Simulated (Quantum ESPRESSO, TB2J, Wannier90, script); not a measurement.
# V3Au: a test of exchange couplings that could not be completed, part 2 of 2

Aim: exchange couplings of V3Au from a Wannier model, and a test of them on the energies of other orders.

Quantum ESPRESSO, Wannier90 and TB2J; PBE, plane waves, collinear spins.

So far. Step 2 (The magnetic state): The largest moment ends at 0.51 μB, far under the largest typed one. Step 5 (Another try): Every frozen state needs a function of its own, and at some k-point this window holds more states than there are functions. The top of the frozen window has to come down.

## Step 8: Couplings by TB2J

Started as:

```
> OMP_NUM_THREADS=1 wann2J.py --posfile POSCAR --efermi 16.5697 --kmesh 7 7 7 --elements V --prefix_up w_up --prefix_down w_dn --emin -9.2 --nz 60 --rcut 8 --np 1 --output_path TB2J_results > tb2j.out
```

Numbers of over 12 decimals in the logs are rounded to 6 here.

Log:

```text
TB2J version 0.9.22
Copyright (C) 2018-2026  TB2J group.
This software is distributed with the 2-Clause BSD License, without any warranty. For more details, see the LICENSE file delivered with this software.
Reading atomic structure from file ./POSCAR.
Reading Wannier90 hamiltonian: spin up.
Reading Wannier90 hamiltonian: spin down.
Starting to calculate exchange.
Using CPU for calculation.
starting to prepare eigenvalues and eigenvectors for 343 k-points...
Finished preparing eigenvalues and eigenvectors.
starting to prepare eigenvalues and eigenvectors for 343 k-points...
Finished preparing eigenvalues and eigenvectors.
A gap is found at -8.770622, set emin to it.
Green's function Calculation started.
All calculation finished. The results are in TB2J_results directory.
```

The job ended (1 MPI rank of Arm Neoverse V2, shared host).

The first shells as TB2J gives them (meV; mean, least and largest), not tested:

| pair | distance (Å) | pairs | mean | least | largest |
| --- | --- | --- | --- | --- | --- |
| V-V | 2.803 | 24 | 0.0983 | 0.0887 | 0.107 |
| V-V | 3.964 | 18 | -0.444 | -0.835 | 0.338 |
| V-V | 4.855 | 48 | 0.0352 | 0.035 | 0.0354 |
| V-V | 5.606 | 36 | -0.354 | -0.643 | 0.222 |
| V-V | 6.268 | 48 | -0.0513 | -0.0523 | -0.0503 |

## Step 9: Order ferro +++

Input file order.in:

```
&control
  calculation = 'scf', prefix = 'w', outdir = './tmp', pseudo_dir = './pseudo'
/
&system
  ibrav = 0, nat = 4, ntyp = 2
  ecutwfc = 71
  occupations = 'smearing', smearing = 'fd', degauss = 0.003675
  nspin = 2
  starting_magnetization(1) = 0.173
/
&electrons
  conv_thr = 1e-07, mixing_beta = 0.25, mixing_mode = 'local-TF', electron_maxstep = 100
/
CELL_PARAMETERS angstrom
 3.96400000 0.00000000 0.00000000
 0.00000000 3.96400000 0.00000000
 0.00000000 0.00000000 3.96400000
ATOMIC_SPECIES
 V 1.0 V.upf
 Au 1.0 Au.upf
ATOMIC_POSITIONS crystal
 V 0.00000000 0.50000000 0.50000000
 V 0.50000000 0.00000000 0.50000000
 V 0.50000000 0.50000000 0.00000000
 Au 0.00000000 0.00000000 0.00000000
K_POINTS automatic
 8 8 8 0 0 0
```

Started as:

```
> OMP_NUM_THREADS=1 mpirun -n 4 pw.x -nk 4 -in order.in > order.out
```

Log:

```text
[excerpt: banner, timings and solver notes left out]
[banner, memory and clock lines left out]
     bravais-lattice index     =            0
     lattice parameter (alat)  =       7.4909  a.u.
     unit-cell volume          =     420.3369 (a.u.)^3
     number of atoms/cell      =            4
     number of atomic types    =            2
     number of electrons       =        58.00
[...]
xc contribution           =    -120.49278574 Ry
     ewald contribution        =    -522.86926302 Ry
     total magnetization       =     1.69 Bohr mag/cell
     absolute magnetization    =     1.72 Bohr mag/cell
     convergence has been achieved in  17 iterations
     XML data file, charge density, pseudopotentials, collected wavefunctions
                                        0.00s GPU  (    1595 calls)
                                        0.00s GPU  (    1595 calls)
[key lines of the parts left out:]
!    total energy              =    -739.22514014 Ry
the Fermi energy is    16.6109 ev
```

It took 79 s on 4 MPI ranks.

The run ends ferromagnetic, with a largest moment of 0.49 μB and -0.003 eV an atom from the first run.

## Step 10: Order antiferro q=(0,0,1/2) +−−++−

Input file order.in:

```
&control
  calculation = 'scf', prefix = 'w', outdir = './tmp', pseudo_dir = './pseudo'
/
&system
  ibrav = 0, nat = 8, ntyp = 3
  ecutwfc = 71
  occupations = 'smearing', smearing = 'fd', degauss = 0.003675
  nspin = 2
  starting_magnetization(1) = 0.173
  starting_magnetization(2) = -0.173
/
&electrons
  conv_thr = 1e-07, mixing_beta = 0.25, mixing_mode = 'local-TF', electron_maxstep = 100
/
CELL_PARAMETERS angstrom
 3.96400000 0.00000000 0.00000000
 0.00000000 3.96400000 0.00000000
 0.00000000 0.00000000 7.92800000
ATOMIC_SPECIES
 V1 1.0 V.upf
 V2 1.0 V.upf
 Au 1.0 Au.upf
ATOMIC_POSITIONS crystal
 V1 0.00000000 0.50000000 0.25000000
 V2 0.00000000 0.50000000 0.75000000
 V2 0.50000000 0.00000000 0.25000000
 V1 0.50000000 0.00000000 0.75000000
 V1 0.50000000 0.50000000 0.00000000
 V2 0.50000000 0.50000000 0.50000000
 Au 0.00000000 0.00000000 0.00000000
 Au 0.00000000 0.00000000 0.50000000
K_POINTS automatic
 8 8 4 0 0 0
```

Log:

```text
[excerpt: banner, timings and solver notes left out]
[banner, memory and clock lines left out]
     bravais-lattice index     =            0
     lattice parameter (alat)  =       7.4909  a.u.
     unit-cell volume          =     840.6738 (a.u.)^3
     number of atoms/cell      =            8
     number of atomic types    =            3
     number of electrons       =       116.00
[...]
xc contribution           =    -241.11762614 Ry
     ewald contribution        =   -1045.73852604 Ry
     total magnetization       =    -0.01 Bohr mag/cell
     absolute magnetization    =     6.02 Bohr mag/cell
     convergence has been achieved in  38 iterations
     XML data file, charge density, pseudopotentials, collected wavefunctions
                                        0.00s GPU  (    6590 calls)
                                        0.00s GPU  (    6590 calls)
[key lines of the parts left out:]
!    total energy              =   -1478.45022176 Ry
the Fermi energy is    16.6324 ev
```

It took 19 min on 4 MPI ranks; 77 min of CPU time.

The run ends antiferromagnetic, with a largest moment of 0.99 μB and -0.003 eV an atom from the first run.

## Step 11: Order ferri ++−

Input file order.in:

```
&control
  calculation = 'scf', prefix = 'w', outdir = './tmp', pseudo_dir = './pseudo'
/
&system
  ibrav = 0, nat = 4, ntyp = 3
  ecutwfc = 71
  occupations = 'smearing', smearing = 'fd', degauss = 0.003675
  nspin = 2
  starting_magnetization(1) = 0.173
  starting_magnetization(2) = -0.173
/
&electrons
  conv_thr = 1e-07, mixing_beta = 0.25, mixing_mode = 'local-TF', electron_maxstep = 100
/
CELL_PARAMETERS angstrom
 3.96400000 0.00000000 0.00000000
 0.00000000 3.96400000 0.00000000
 0.00000000 0.00000000 3.96400000
ATOMIC_SPECIES
 V1 1.0 V.upf
 V2 1.0 V.upf
 Au 1.0 Au.upf
ATOMIC_POSITIONS crystal
 V1 0.00000000 0.50000000 0.50000000
 V1 0.50000000 0.00000000 0.50000000
 V2 0.50000000 0.50000000 0.00000000
 Au 0.00000000 0.00000000 0.00000000
K_POINTS automatic
 8 8 8 0 0 0
```

Log:

```text
[excerpt: banner, timings and solver notes left out]
[banner, memory and clock lines left out]
     bravais-lattice index     =            0
     lattice parameter (alat)  =       7.4909  a.u.
     unit-cell volume          =     420.3369 (a.u.)^3
     number of atoms/cell      =            4
     number of atomic types    =            3
     number of electrons       =        58.00
[...]
xc contribution           =    -120.54598394 Ry
     ewald contribution        =    -522.86926302 Ry
     total magnetization       =     1.77 Bohr mag/cell
     absolute magnetization    =     2.67 Bohr mag/cell
     convergence has been achieved in  35 iterations
     XML data file, charge density, pseudopotentials, collected wavefunctions
                                        0.00s GPU  (   10338 calls)
                                        0.00s GPU  (   10338 calls)
[key lines of the parts left out:]
!    total energy              =    -739.22499017 Ry
the Fermi energy is    16.6265 ev
```

The job ended after 6.1 min (4 MPI ranks; 24 min of CPU time).

The run ends ferrimagnetic, with a largest moment of 0.98 μB and -0.002 eV an atom from the first run.

## Step 12: What came out

| Item | Value |
| --- | --- |
| test of the couplings | not completed |

Fewer than two orders converged with their typed signs and full moments, so there is no difference of energies to predict.

[Logs and program files are shortened in this print: banners, set-up blocks, solver, clock and traceback lines can be left out without a mark of their own.]

[Logs are printed without paths, hosts, clocks, repeated set-up lines and the standing remarks that a program may print on its own settings, such as how far it seeks lower states.]

[Hosts, paths, dates, database ids (printed as entryN), source tags and the programs' standing remarks are cut or masked in the printed files.]

[Where a cell is said to come from a database of computed structures, the database is the Materials Project.]

[Lattice constants of own cells that a recipe calls measured were typed without a cited source.]

[This study's Quantum ESPRESSO runs used version 7.5.]
